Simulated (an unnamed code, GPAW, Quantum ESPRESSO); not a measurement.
# Monolayer T-SnS2: surface electronic structure, part 3 of 9

Aim: the bands that angle-resolved photoemission would see on monolayer T-SnS2, and the vacuum level. Spin–orbit coupling is left out of the bands unless a step names it.

unnamed code, Quantum ESPRESSO 7.5 and GPAW 26.7.0; DFT, LDA, plane-wave PAW, default files, scalar-relativistic (the session's first sound run).

So far, gap on the k-mesh (eV): step 2 (the crystal that the slab is cut from) 1.23.

## (4) Bands by layer (continued)

How the area divides among the shells (%):

| shell | 21.2 eV | 60 eV | 1486.7 eV | 5414.7 eV | 5950 eV |
| --- | --- | --- | --- | --- | --- |
| S 3s | 0.0 | 3.3 | 10.2 | 21.5 | 22.7 |
| S 3p | 91.5 | 5.3 | 4.7 | 2.3 | 2.2 |
| Sn 5s | 0.0 | 0.3 | 2.2 | 9.2 | 10.3 |
| Sn 5p | 8.5 | 0.1 | 1.9 | 5.1 | 5.5 |
| Sn 4d | 0.0 | 91.0 | 81.0 | 61.9 | 59.3 |

Cross sections used, in Mb an electron:

| shell | 21.2 eV | 60 eV | 1486.7 eV | 5414.7 eV | 5950 eV |
| --- | --- | --- | --- | --- | --- |
| S 3s | - | 0.19 | 9.8e-4 | 4.3e-5 | 3.4e-5 |
| S 3p | 1.1 | 0.18 | 2.5e-4 | 3.5e-6 | 2.5e-6 |
| Sn 5s | 0.0091 | 0.050 | 6.1e-4 | 5.4e-5 | 4.4e-5 |
| Sn 5p | 0.64 | 0.028 | 3.7e-4 | 2.2e-5 | 1.7e-5 |
| Sn 4d | - | 4.0 | 0.0037 | 7.0e-5 | 5.0e-5 |

Regions along c: top from 10.0 to 14.4 Å, middle from 8.4 to 9.6 Å.

States with weight above 0.08 nearest the zero at K of the zone, within the window kept, -7.1 to 5.9 eV (levels that the program groups as degenerate share a row):

| E (eV) | weight, total | weight, top | weight, middle |
| --- | --- | --- | --- |
| -7.13 | 1.00 | 0.15 | 0.40 |
| -3.60 | 2.00 | 0.54 | 0.51 |
| -3.17 | 1.00 | 0.34 | 0.07 |
| -0.53 | 2.00 | 0.68 | 0.27 |
| 2.78 | 1.00 | 0.34 | 0.21 |

States with weight above 0.08 nearest the zero at Γ of the zone, within the window kept, -7.1 to 5.9 eV (levels that the program groups as degenerate share a row):

| E (eV) | weight, total | weight, top | weight, middle |
| --- | --- | --- | --- |
| -4.77 | 1.00 | 0.30 | 0.29 |
| -0.70 | 1.00 | 0.31 | 0.14 |
| -0.55 | 2.00 | 0.63 | 0.26 |
| -0.12 | 2.00 | 0.68 | 0.20 |
| 2.30 | 1.00 | 0.21 | 0.23 |
| 3.60 | 1.00 | 0.23 | 0.20 |
| 5.28 | 2.00 | 0.38 | 0.78 |

States with weight above 0.08 nearest the zero at M of the zone, within the window kept, -7.1 to 5.9 eV (levels that the program groups as degenerate share a row):

| E (eV) | weight, total | weight, top | weight, middle |
| --- | --- | --- | --- |
| -6.84 | 1.00 | 0.20 | 0.33 |
| -4.36 | 1.00 | 0.29 | 0.18 |
| -2.37 | 1.00 | 0.25 | 0.23 |
| -1.93 | 1.00 | 0.32 | 0.21 |
| -0.39 | 1.00 | 0.31 | 0.18 |
| -0.22 | 1.00 | 0.38 | 0.05 |
| 1.53 | 1.00 | 0.29 | 0.24 |
| 4.68 | 1.00 | 0.27 | 0.15 |

The largest force component on a free atom is 0.087 eV/Å. The relaxation held a dispersion term that this run leaves out, so the two needn't agree; the term doesn't enter the levels.

## (5) With PBEsol

This step: DFT, PBEsol, plane-wave PAW, default files, scalar-relativistic (unnamed code).

The run is repeated with PBEsol on the same cell, to see how much the levels hang on the functional.

input.yaml reads:

```yaml
crystal:
  lattice:
    - [3.6758468803, 0.0, 0.0]
    - [-1.8379234401, 3.1833767788, 0.0]
    - [0.0, 0.0, 17.9220642815]
  atoms:
    - { symbol: S, position: [0.6666666667, 0.3333333333, 0.5802526383] }
    - { symbol: Sn, position: [0.3333333333, 0.6666666667, 0.5] }
    - { symbol: S, position: [0.0, 0.0, 0.4197473617] }
kpoints:
  mp_grid: { grid: [12, 12, 1] }
scf:
  occupations: { method: fermi_dirac, width: 0.02 }
  n_extra_bands: 8
hamiltonian:
  xc: pbesol
  pseudopotentials: { kind: paw }
output:
  forces: true
  write_potential: true
  volumetric_format: []
  eigenstates:
    kpoints:
      - [0.33333333, 0.33333333, 0.0]
      - [0.31666667, 0.31666667, 0.0]
      - [0.3, 0.3, 0.0]
      - [0.28333333, 0.28333333, 0.0]
      - [0.26666667, 0.26666667, 0.0]
      - [0.25, 0.25, 0.0]
      # [... 40 more points ...]
      - [0.36666667, 0.26666667, 0.0]
      - [0.35, 0.3, 0.0]
    e_range: [-8.0, 6.0]
    unfold:
      supercell_matrix: [[1, 0, 0], [0, 1, 0], [0, 0, 1]]
      layers:
        axis: 3
        edges: [0.196559, 0.43981, 0.466522, 0.533478, 0.560185, 0.803441]
```

On the command line:

```bash
> dft run input.yaml --threads 8 --pin off --max-ram 14336MiB --backend cpu --events-out ev --progress --plain --runs-dir out
```

Numbers of over 12 decimals in the logs are rounded to 6 here.

What it wrote:

```text
[...]
Crystal: 3 atoms, lattice volume = 209.717 Å³
Basis set: ecut = 420 eV, 4115 PW (Γ), exchange–correlation on 50×50×240 points (8 copies of the dense FFT grid, shifted against one another)
Bands: 21, of which v1, the nominal top of the filled ones, is band 13 counted from 1 (12 counted from 0)
Symmetry: 12 space group operations
[...]
k-points: 19 of 144
[...]
SCF iter   1: F=—  HF=-7720.803270 eV  |F-HF|=—  |Δ(HF+E_count)|=         —  Δρ=2.94e-3  dr2=2.70e-2  ethr=1.77e-3  ⟨swp⟩=9.8  Hψ=2858  notcnv=0  defer=1
[...]
SCF iter   7: F=-7720.794290 eV  HF=-7720.794290 eV  |F-HF|=3.34e-9  |Δ(HF+E_count)|=   1.50e-6  Δρ=2.15e-6  dr2=8.95e-9  ethr=3.85e-10  ⟨swp⟩=19.1  Hψ=3635  notcnv=0
SCF 1 converged in 7 iterations: F = -7720.794290 eV  dr2 = 8.95e-9
[...]
SCF converged after 7 iterations
Free energy (F): -7720.794290 eV
[...]
Internal energy: -7720.794290 eV  (E = F + TS)
E sigma→0 (E₀):  -7720.794290 eV
Fermi energy:    -1.805359 eV
[...]
--- Forces (eV/Å), atoms counted from 1 ---
  atom   1  S     -0.00000000     0.00000000     0.27114579
  atom   2  Sn    -0.00000000     0.00000000     0.00000000
  atom   3  S      0.00000000     0.00000000    -0.27114579
  max |Σ_I F_I| component: 3.70e-17 eV/Å
--- Band table (eV; the first three rows and the last of 19) ---
  k-point 0: bands = [... 9 lower, -3.1649, -3.1649, -2.7585, -2.7585, -0.1915, 1.0453, 2.7333, 2.7333, ... 4 higher]
  k-point 1: bands = [... 9 lower, -3.4112, -3.2773, -3.0363, -2.6698, 0.1282, 1.4577, 2.6229, 2.9189, ... 4 higher]
  k-point 2: bands = [... 9 lower, -3.8547, -3.7047, -3.1878, -2.6286, 0.3630, 1.9704, 3.0305, 3.3711, ... 4 higher]
  k-point 18: bands = [... 9 lower, -6.2216, -5.7735, -3.1556, -3.1556, 0.2478, 3.7698, 3.7698, 5.0158, ... 4 higher]
```

Run time: 1.9 s. Hardware: 8 threads of Intel Xeon at 2.60GHz (Ice Lake), shared host; peak memory 0.68 GiB; 12 s of CPU time.

This step gave:

```
free energy                                                         : -7720.7943 eV
Fermi energy                                                        : -1.805 eV
gap on the k-mesh                                                   : 1.629 eV
ionisation potential, upper face                                    : 6.865 eV
upper vacuum level less the lowest empty level (Kohn–Sham affinity) : 5.237 eV
ionisation potential, lower face                                    : 6.865 eV
```

A(k,E), total over k along the path and E. Zero: valence-band maximum.

Values in eV⁻¹, 12 rows by 16 columns, each cell a mean:
```
0.47 0.74 0.91 1.42 1.42 1.43 1.55 1.51 1.45 0.82 0.57 0.53 0.50 0.80 0.75 0.44
0.08 0.09 0.12 0.21 0.71 0.98 0.53 0.75 0.90 0.72 0.66 0.72 0.75 0.39 0.08 0.07
0.36 0.36 0.42 0.54 0.65 0.62 0.82 0.69 0.58 0.26 0.11 0.10 0.10 0.09 0.17 0.34
0.51 0.51 0.47 0.36 0.29 0.54 0.80 0.71 0.42 0.66 0.71 0.41 0.25 0.58 0.69 0.52
0.09 0.09 0.10 0.10 0.11 0.15 0.21 0.18 0.14 0.14 0.22 0.53 0.68 0.34 0.11 0.09
0.49 0.65 0.72 0.73 0.90 1.33 1.74 1.44 1.02 1.01 1.05 1.04 1.00 0.79 0.58 0.48
1.19 1.03 1.07 1.59 1.70 2.29 2.31 2.50 2.17 1.23 0.80 0.78 0.82 0.99 1.12 1.20
0.21 0.61 0.87 0.67 1.37 0.61 0.18 0.29 0.93 1.28 1.49 1.45 1.39 1.05 0.63 0.22
1.62 1.22 1.13 1.23 0.34 0.10 0.08 0.09 0.20 0.73 0.55 0.31 0.33 0.69 1.13 1.61
0.80 0.80 0.55 0.18 0.22 0.39 0.45 0.43 0.30 0.18 0.47 0.75 0.75 0.78 0.84 0.81
0.09 0.11 0.21 0.68 0.66 0.47 0.40 0.43 0.57 0.72 0.42 0.14 0.15 0.13 0.11 0.09
0.34 0.63 0.66 0.17 0.05 0.04 0.04 0.04 0.05 0.08 0.46 0.72 0.64 0.61 0.49 0.33
```
Columns: k along the path (Å⁻¹) from 0 to 2.70; rows upwards: E (eV) from -6.88 to 6.15.

Peaks of A(k,E) at the labelled points: for each region the eleven nearest the zero at most, each over 6 % of that point's highest, and the highest may be left out; weight and spread sum the levels within three half widths or 0.3 eV, so near peaks share levels. Peaks of the spectral function, the first 40 of 50 rows:

| point | weight on | E (eV) | A (1/eV) | weight near the peak | rms spread of levels (eV) |
| --- | --- | --- | --- | --- | --- |
| K | total | -3.58 | 3.465 | 3 | 0.211 |
| K | total | -3.18 | 2.174 | 3 | 0.211 |
| K | total | -0.54 | 3.208 | 2 | 0 |
| K | total | 2.88 | 1.616 | 1 | 0 |
| K | top | -3.58 | 0.953 | 0.874 | 0.218 |
| K | top | -3.18 | 0.689 | 0.874 | 0.218 |
| K | top | -0.54 | 1.083 | 0.676 | 0 |
| K | top | 2.88 | 0.55 | 0.341 | 0 |
| K | middle | -3.6 | 0.836 | 0.582 | 0.146 |
| K | middle | -0.54 | 0.441 | 0.274 | 0 |
| K | middle | 2.88 | 0.34 | 0.21 | 0 |
| Γ | total | -4.72 | 1.61 | 1 | 0 |
| Γ | total | -0.56 | 4.899 | 5 | 0.229 |
| Γ | total | -0.16 | 4.045 | 5 | 0.229 |
| Γ | total | 2.44 | 1.695 | 1 | 0 |
| Γ | total | 3.68 | 1.708 | 1 | 0 |
| Γ | total | 5.36 | 3.311 | 2 | 0 |
| Γ | top | -4.72 | 0.489 | 0.304 | 0 |
| Γ | top | -0.56 | 1.554 | 1.625 | 0.23 |
| Γ | top | -0.16 | 1.354 | 1.625 | 0.23 |
| Γ | top | 2.44 | 0.361 | 0.21 | 0 |
| Γ | top | 3.68 | 0.393 | 0.23 | 0 |
| Γ | top | 5.36 | 0.637 | 0.376 | 0 |
| Γ | middle | -4.72 | 0.468 | 0.293 | 0 |
| Γ | middle | -0.56 | 0.64 | 0.611 | 0.224 |
| Γ | middle | -0.16 | 0.449 | 0.611 | 0.224 |
| Γ | middle | 2.44 | 0.391 | 0.234 | 0 |
| Γ | middle | 3.68 | 0.353 | 0.204 | 0 |
| Γ | middle | 5.36 | 1.247 | 0.778 | 0 |
| M | total | -6.76 | 1.611 | 1 | 0 |
| M | total | -4.36 | 1.638 | 1 | 0 |
| M | total | -2.34 | 1.933 | 2 | 0.218 |
| M | total | -1.94 | 1.947 | 2 | 0.218 |
| M | total | -0.32 | 2.772 | 2 | 0.084 |
| M | total | 1.62 | 1.65 | 1 | 0 |
| M | total | 4.76 | 1.664 | 1 | 0 |
| M | top | -6.76 | 0.325 | 0.201 | 0 |
| M | top | -4.36 | 0.476 | 0.291 | 0 |
| M | top | -2.34 | 0.51 | 0.569 | 0.216 |
| M | top | -1.94 | 0.597 | 0.569 | 0.216 |

From the valence-band maximum. The planar mean, electrostatic potential by z:

| z (Å) | planar mean, electrostatic potential (eV) |
| --- | --- |
| 0.0 | 6.87 |
| 0.5 | 6.87 |
| 1.0 | 6.87 |
| 1.5 | 6.87 |
| 2.0 | 6.87 |
| 2.5 | 6.87 |
| 3.0 | 6.87 |
| 3.5 | 6.87 |
| 4.0 | 6.86 |
| 4.5 | 6.86 |
| 5.0 | 6.85 |
| 5.5 | 6.79 |
| 6.0 | 6.52 |
| 6.5 | 5.19 |
| 7.0 | -0.223 |
| 7.5 | -4.19 |
| 8.0 | -4.95 |
| 8.5 | -3.18 |
| 9.0 | -0.706 |
| 9.5 | -3.64 |
| 10.0 | -4.98 |
| 10.5 | -3.87 |
| 11.0 | 0.897 |
| 11.5 | 5.59 |
| 12.0 | 6.60 |
| 12.5 | 6.81 |
| 13.0 | 6.85 |
| 13.5 | 6.86 |
| 14.0 | 6.86 |
| 14.5 | 6.87 |
| 15.0 | 6.87 |
| 15.5 | 6.87 |
| 16.0 | 6.87 |
| 16.5 | 6.87 |
| 17.0 | 6.87 |
| 17.5 | 6.87 |

Levels are drawn here with a half width of 0.2 eV, so heights of A(k,E) don't compare between steps with other widths.

The two runs compared:

| quantity | this run | base run | difference |
| --- | --- | --- | --- |
| ionisation potential, upper face (eV) | 6.8653 | 7.0267 | -0.161 |
| upper vacuum level less the lowest empty level (Kohn–Sham affinity) (eV) | 5.2365 | 5.4996 | -0.263 |
| gap on the k-mesh (eV) | 1.6288 | 1.5271 | 0.102 |

The two runs differ clearly in the gap on the k-mesh: 1.63 eV against 1.53 eV.

(Continued in part 4 of 9.)

[Logs are printed without paths, hosts, clocks, repeated set-up lines and the standing remarks that a program may print on its own settings, such as how far it seeks lower states.]

[Hosts, paths, dates, database ids (printed as entryN), source tags and the programs' standing remarks are cut or masked in the printed files.]

[Maps of the electrostatic potential energy from the unnamed code leave out the sawtooth potential of an applied field or a dipole correction, so their vacuum need not be flat; work functions include it.]
